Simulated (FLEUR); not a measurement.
# EuO: which magnetic order is lowest

Does EuO prefer parallel or opposed moments?

Method: PBE with U = 6 eV on Eu f; all-electron FLAPW, Dirac cores, scalar-relativistic bands, in FLEUR MaX-R8.1.

**1. The starting structure**

The structure is cubic, space group Fm-3m (No. 225). The conventional cell has a = 5.144 Å, b = 5.144 Å, c = 5.144 Å, α = 90.00°, β = 90.00°, γ = 90.00°. Nearest to Eu lie 6 O at 2.57 Å. Nearest to O lie 6 Eu at 2.57 Å. Farther neighbours and most contacts between anions are not listed.

As a file:

```cif
data_structure
_symmetry_space_group_name_H-M 'P 1'
_symmetry_Int_Tables_number 1
_cell_length_a 3.6373
_cell_length_b 3.6373
_cell_length_c 3.6373
_cell_angle_alpha 60.000
_cell_angle_beta 60.000
_cell_angle_gamma 60.000
_cell_volume 34.03
loop_
_atom_site_label
_atom_site_type_symbol
_atom_site_fract_x
_atom_site_fract_y
_atom_site_fract_z
_atom_site_occupancy
Eu1 Eu 0.00000 0.00000 0.00000 1
O2 O 0.50000 0.50000 0.50000 1
```

Steps with spin–orbit coupling that held too few empty states are left out.

**2. Run 1 (ferro +)**

The parallel start is the test of whether parallel moments hold. A Hubbard U acts on the open shell, since semilocal functionals spread its electrons too much.

inpgen writes inp.xml from crystal.txt; cutoffs, mixing, functional, smearing and local orbitals are then set in the file. The k list default-1 (kpts.xml, not shown) is a Γ-centred 10×10×10 mesh; where the ranks do not divide the number of points, some are split in two of half the weight.

inp.xml reads:

```
<?xml version="1.0" encoding="UTF-8" standalone="no"?>
<fleurInput fleurInputVersion="0.39">
   <comment>
      EuO
   </comment>
   <calculationSetup>
      <cutoffs Kmax="3.6" Gmax="10.8" GmaxXC="10.8" numbands="0"/>
      <scfLoop itmax="120" minDistance="0.0001" maxIterBroyd="15" imix="Anderson" alpha="0.05" precondParam="0.0" spinf="2.0" sdNocoIR="T"/>
      <coreElectrons ctail="T" frcor="F" kcrel="0" coretail_lmax="0"/>
      <xcFunctional name="pbe" relativisticCorrections="F"/>
      <magnetism jspins="2"/>
      <soc l_soc="F" theta="0.0" phi="0.0" spav="F"/>
      <expertModes spex="0" secvar="F"/>
      <geometryOptimization l_f="F" forcealpha="1.0" forcemix="BFGS" epsdisp="0.00001" epsforce="0.00001"/>
      <ldaU l_linMix="F" mixParam="0.05" spinf="1.0"/>
   </calculationSetup>
   <cell>
      <bzIntegration valenceElectrons="23.0" mode="hist" fermiSmearingEnergy="0.00367493">
         <kPointListSelection listName="default-1"/>
         <xi:include xmlns:xi="http://www.w3.org/2001/XInclude" href="kpts.xml"> </xi:include>
      </bzIntegration>
      <xi:include xmlns:xi="http://www.w3.org/2001/XInclude" href="sym.xml"> </xi:include>
      <bulkLattice scale="1.0">
         <bravaisMatrix>
            <row-1>    0.0000000000000000     4.8602811061649698     4.8602811061649698</row-1>
            <row-2>    4.8602811061649698     0.0000000000000000     4.8602811061649698</row-2>
            <row-3>    4.8602811061649698     4.8602811061649698     0.0000000000000000</row-3>
         </bravaisMatrix>
      </bulkLattice>
   </cell>
   <atomSpecies>
      <species name="Europium (7.000" element="Eu" atomicNumber="63">
         <mtSphere radius="2.8" gridPoints="925" logIncrement="0.014"/>
         <atomicCutoffs lmax="10" lnonsphr="8"/>
         <electronConfig flipSpins="F">
            <coreConfig>(1s1/2) (2s1/2) (2p1/2) (2p3/2) (3s1/2) (3p1/2) (3p3/2) (4s1/2) (3d3/2) (3d5/2) (4p1/2) (4p3/2) (4d3/2) (4d5/2)</coreConfig>
            <valenceConfig>(5s1/2) (5p1/2) (5p3/2) (6s1/2) (4f5/2) (4f7/2)</valenceConfig>
            <stateOccupation state="(4f5/2)" spinUp="3.0" spinDown="0.0"/>
            <stateOccupation state="(4f7/2)" spinUp="4.0" spinDown="0.0"/>
         </electronConfig>
         <energyParameters s="6" p="6" d="5" f="4"/>
         <ldaU l="3" U="6.0" J="0.0" l_amf="F"/>
         <lo type="SCLO" l="0" n="5" eDeriv="0"/>
         <lo type="SCLO" l="1" n="5" eDeriv="0"/>
      </species>
      <species name="Oxygen (O)" element="O" atomicNumber="8">
         <mtSphere radius="1.71" gridPoints="565" logIncrement="0.019"/>
         <atomicCutoffs lmax="6" lnonsphr="4"/>
         <electronConfig flipSpins="F">
            <coreConfig>(1s1/2)</coreConfig>
            <valenceConfig>(2s1/2) (2p1/2) (2p3/2)</valenceConfig>
            <stateOccupation state="(2p1/2)" spinUp="0.666667" spinDown="0.666667"/>
            <stateOccupation state="(2p3/2)" spinUp="1.333333" spinDown="1.333333"/>
         </electronConfig>
         <energyParameters s="2" p="2" d="3" f="4"/>
      </species>
   </atomSpecies>
   <atomGroups>
      <atomGroup species="Europium (7.000">
         <relPos label="                   1">.0000000000 .0000000000 .0000000000</relPos>
         <force calculate="T" relaxXYZ="TTT"/>
      </atomGroup>
      <atomGroup species="Oxygen (O)">
         <relPos label="                   2">1.000/2.000 1.000/2.000 1.000/2.000</relPos>
         <force calculate="T" relaxXYZ="TTT"/>
      </atomGroup>
   </atomGroups>
   <output dos="F" band="F" slice="F">
      <bandDOS minEnergy="-.5*Htr" maxEnergy="0.5*Htr" sigma="0.015" storeEVData="T"/>
      <plotting iplot="0" polar="F">
         <plot TwoD="T" vec1="  1.0  0.0  0.0" vec2="  0.0  1.0  0.0" vec3="  0.0  0.0  1.0" zero="  0.0  0.0  0.0" file="plot"/>
      </plotting>
      <moessbauerParams electricFieldGradient="F" isomerShift="F" coreHyperfine="F" valenceHyperfine="F"/>
   </output>
</fleurInput>
```

crystal.txt reads:

```
EuO
&input film=F cartesian=F /
0.00000000000  2.57195000000  2.57195000000
2.57195000000  0.00000000000  2.57195000000
2.57195000000  2.57195000000  0.00000000000
1.8897261246
1.0 1.0 1.0

2
63 0.00000000000  0.00000000000  0.00000000000 : 7.000
8 0.50000000000  0.50000000000  0.50000000000

&kpt div1=10 div2=10 div3=10 gamma=T /
```

Started as:

```console
OMP_NUM_THREADS=1 inpgen -f crystal.txt > inpgen.log  # inp.xml is then edited as shown
OMP_NUM_THREADS=1 mpirun -n 2 fleur_MPI > fleur.log
```

The program printed:

```text
Welcome to FLEUR        (www.flapw.de)
      MaX-Release 8.1          (www.max-centre.eu)

 ========== k-point set info ==========
 Selected k-point list: default-1
 k-point list type: mesh
 0 x 0 x 0
 Number of k points: 48

 ------------Calculation Setup---------------------------
 Number of MPI-tasks      :            2
 Number of PE/node        :            2
 Number of OMP-threads    :            1
 k-points in parallel     :            2
 pe's per k-point         :            1
 No of k-point loops      :           24
 Eigenvalue solver        :       lapack
 Number of basis functions:          202
 Approximate size of matrices (H+S) per k-point:         0.001 GB
 --------------------------------------------------------
 no density matrix found ... skipping LDA+U
 Reset of history
 Iteration:     1   Distance:      53.35653010 me/bohr^3
 Iteration:     2   Distance:      15.72526907 me/bohr^3
 Iteration:     3   Distance:      13.17436421 me/bohr^3
 Iteration:     4   Distance:      21.86814532 me/bohr^3
 Iteration:     5   Distance:       4.18767405 me/bohr^3
 Iteration:     6   Distance:       5.71465713 me/bohr^3
 Iteration:     7   Distance:       1.97857335 me/bohr^3
 Iteration:     8   Distance:       0.98631366 me/bohr^3
 Iteration:     9   Distance:       0.69672771 me/bohr^3
 Iteration:    10   Distance:       0.18891838 me/bohr^3
 Iteration:    11   Distance:       0.05766195 me/bohr^3
 Iteration:    12   Distance:       0.04589432 me/bohr^3
 Iteration:    13   Distance:       0.02431417 me/bohr^3
 Iteration:    14   Distance:       0.01673416 me/bohr^3
 Iteration:    15   Distance:       0.00392214 me/bohr^3
 Iteration:    16   Distance:       0.00272617 me/bohr^3
 Iteration:    17   Distance:       0.00225400 me/bohr^3
 Iteration:    18   Distance:       0.00098153 me/bohr^3
 Iteration:    19   Distance:       0.00028504 me/bohr^3
 Iteration:    20   Distance:       0.00009831 me/bohr^3

 ********************************************************************
 Run finished successfully
 Stop message:
   all done
 ********************************************************************

--- out.xml (last complete iteration) ---
<iteration numberForCurrentRun="   20" overallNumber="   20">
         [... left out ...]
         <bandgap value="0.3166771765" units="eV"/>
         <sumValenceSingleParticleEnergies value="-1.5260258130" units="Htr"/>
         <FermiEnergy value="0.3232070731" units="Htr"/>
         <valenceDensity>
            <mtCharges spin="1">
               <mtCharge atomType="1" total="11.1211553" s="1.0467750" p="2.9510566" d="0.2310362" f="6.8832200"/>
               <mtCharge atomType="2" total="2.6627189" s="0.8273463" p="1.8308002" d="0.0038231" f="0.0006270"/>
            </mtCharges>
            <mtCharges spin="2">
               <mtCharge atomType="1" total="4.1700691" s="1.0375889" p="2.9187589" d="0.1679193" f="0.0365152"/>
               <mtCharge atomType="2" total="2.7552903" s="0.8327701" p="1.9203445" d="0.0017786" f="0.0003249"/>
            </mtCharges>
            <spinDependentCharge spin="1" total="15.0000000" interstitial="1.2161258" mtSpheres="13.7838742"/>
            <spinDependentCharge spin="2" total="8.0000000" interstitial="1.0746405" mtSpheres="6.9253595"/>
            <totalCharge value="23.0000000000"/>
         </valenceDensity>
         [... left out ...]
         <allElectronCharges>
            <spinDependentCharge spin="1" total="39.0000000" interstitial="1.2161348" mtSpheres="37.7838652"/>
            <spinDependentCharge spin="2" total="32.0000000" interstitial="1.0746516" mtSpheres="30.9253484"/>
            <totalCharge value="70.9999999921"/>
         </allElectronCharges>
         <magneticMomentsInMTSpheres units="muBohr">
            <globalMagMoment atomType="1" vec="0.00000   0.00000   6.95109"/>
            <localMagMoment atomType="1" vec="0.00000   0.00000   6.95109"/>
            <globalMagMoment atomType="2" vec="0.00000   0.00000  -0.09257"/>
            <localMagMoment atomType="2" vec="0.00000   0.00000  -0.09257"/>
         </magneticMomentsInMTSpheres>
         <moessbauerParams unitsHFF="kG" unitsIS="e/bohr^3" unitsEFG="Htr/bohr^2">
         </moessbauerParams>
         <totalEnergy value="   -10927.8452864153" units="Htr">
            <sumOfEigenvalues value="    -6706.2810456002">
               <coreElectrons value="-6704.7550197872"/>
               <valenceElectrons value="-1.5260258130"/>
            </sumOfEigenvalues>
            <densityCoulombPotentialIntegral value="-18252.3623056548"/>
            <densityEffectivePotentialIntegral value="-18582.0132063830"/>
            <chargeDenXCDenIntegral value="-252.3552514272"/>
            <FockExchangeEnergyValence value="0.0000000000"/>
            <FockExchangeEnergyCore value="0.0000000000"/>
            <atomTypeDependentContributions atomType="1">
               <electronNucleiInteractionDifferentMTs value="13306.1075106597"/>
               <MadelungTerm value="-28.2016852627"/>
            </atomTypeDependentContributions>
            <atomTypeDependentContributions atomType="2">
               <electronNucleiInteractionDifferentMTs value="88.6527229377"/>
               <MadelungTerm value="-2.8253698966"/>
            </atomTypeDependentContributions>
            <dftUCorrection value="-0.7462458132"/>
            <tkbTimesEntropy value="0.0000857957"/>
            <freeEnergy value="-10927.8453722110"/>
            <extrapolationTo0K value="-10927.8453293131"/>
         </totalEnergy>
         <ldaUDensityMatrix>
            <densityMatrixFor spin="1" atomType="1" uIndex="1" l="3" U="6.00000000" J="0.00000000">
               (+0.98518,+0.00000) (+0.00000,+0.00000) (+0.00000,+0.00000) (+0.00000,+0.00000) (+0.00094,+0.00000) (+0.00000,+0.00000) (+0.00000,+0.00000)
               (+0.00000,+0.00000) (+0.97879,+0.00000) (+0.00000,+0.00000) (+0.00000,+0.00000) (+0.00000,+0.00000) (+0.00517,+0.00000) (+0.00000,+0.00000)
               (+0.00000,+0.00000) (+0.00000,+0.00000) (+0.98469,+0.00000) (+0.00000,+0.00000) (+0.00000,+0.00000) (+0.00000,+0.00000) (+0.00094,+0.00000)
               (+0.00000,+0.00000) (+0.00000,+0.00000) (+0.00000,+0.00000) (+0.98590,+0.00000) (+0.00000,+0.00000) (+0.00000,+0.00000) (+0.00000,+0.00000)
               (+0.00094,+0.00000) (+0.00000,+0.00000) (+0.00000,+0.00000) (+0.00000,+0.00000) (+0.98469,+0.00000) (+0.00000,+0.00000) (+0.00000,+0.00000)
               (+0.00000,+0.00000) (+0.00517,+0.00000) (+0.00000,+0.00000) (+0.00000,+0.00000) (+0.00000,+0.00000) (+0.97879,+0.00000) (+0.00000,+0.00000)
               (+0.00000,+0.00000) (+0.00000,+0.00000) (+0.00094,+0.00000) (+0.00000,+0.00000) (+0.00000,+0.00000) (+0.00000,+0.00000) (+0.98518,+0.00000)
            </densityMatrixFor>
            <densityMatrixFor spin="2" atomType="1" uIndex="1" l="3" U="6.00000000" J="0.00000000">
               (+0.00692,+0.00000) (+0.00000,+0.00000) (+0.00000,+0.00000) (+0.00000,+0.00000) (+0.00331,+0.00000) (+0.00000,+0.00000) (+0.00000,+0.00000)
               (+0.00000,+0.00000) (+0.00138,+0.00000) (+0.00000,+0.00000) (+0.00000,+0.00000) (+0.00000,+0.00000) (+0.00127,+0.00000) (+0.00000,+0.00000)
               (+0.00000,+0.00000) (+0.00000,+0.00000) (+0.00521,+0.00000) (+0.00000,+0.00000) (+0.00000,+0.00000) (+0.00000,+0.00000) (+0.00331,+0.00000)
               (+0.00000,+0.00000) (+0.00000,+0.00000) (+0.00000,+0.00000) (+0.00949,+0.00000) (+0.00000,+0.00000) (+0.00000,+0.00000) (+0.00000,+0.00000)
               (+0.00331,+0.00000) (+0.00000,+0.00000) (+0.00000,+0.00000) (+0.00000,+0.00000) (+0.00521,+0.00000) (+0.00000,+0.00000) (+0.00000,+0.00000)
               (+0.00000,+0.00000) (+0.00127,+0.00000) (+0.00000,+0.00000) (+0.00000,+0.00000) (+0.00000,+0.00000) (+0.00138,+0.00000) (+0.00000,+0.00000)
               (+0.00000,+0.00000) (+0.00000,+0.00000) (+0.00331,+0.00000) (+0.00000,+0.00000) (+0.00000,+0.00000) (+0.00000,+0.00000) (+0.00692,+0.00000)
            </densityMatrixFor>
         </ldaUDensityMatrix>
         <ldaUDensityMatrixConvergence>
            <distance spin="1" distance="0.000000"/>
            <distance spin="2" distance="0.000000"/>
         </ldaUDensityMatrixConvergence>
         <densityConvergence units="me/bohr^3">
            <chargeDensity spin="1" distance="0.0000685017"/>
            <chargeDensity spin="2" distance="0.0000389857"/>
            <overallChargeDensity distance="0.0000525315"/>
            <spinDensity distance="0.0000983116"/>
         </densityConvergence>
      </iteration>
```

Wall time 32 s (2 MPI ranks of AMD EPYC 7R43, shared host); peak memory 0.17 GiB.

Read from the output:

```
free energy                                                       : -297361.8213 eV
program's band gap on this mesh (in a metal only a level spacing) : 0.3167 eV
magnetization                                                     : 7 μB
final state                                                       : ferromagnetic, with opposed induced moments
largest moment                                                    : 6.951 μB
```

After 20 cycles the largest moment stands at 6.95 μB.

(Continued in part 2 of 2.)

[Logs and program files are shortened in this print: banners, set-up blocks, solver, clock and traceback lines can be left out without a mark of their own.]

[Logs are printed without paths, hosts, clocks, repeated set-up lines and the standing remarks that a program may print on its own settings, such as how far it seeks lower states.]

[Hosts, paths, dates, database ids (printed as entryN), source tags and the programs' standing remarks are cut or masked in the printed files.]

[Where a cell is said to come from a database of computed structures, the database is the Materials Project.]
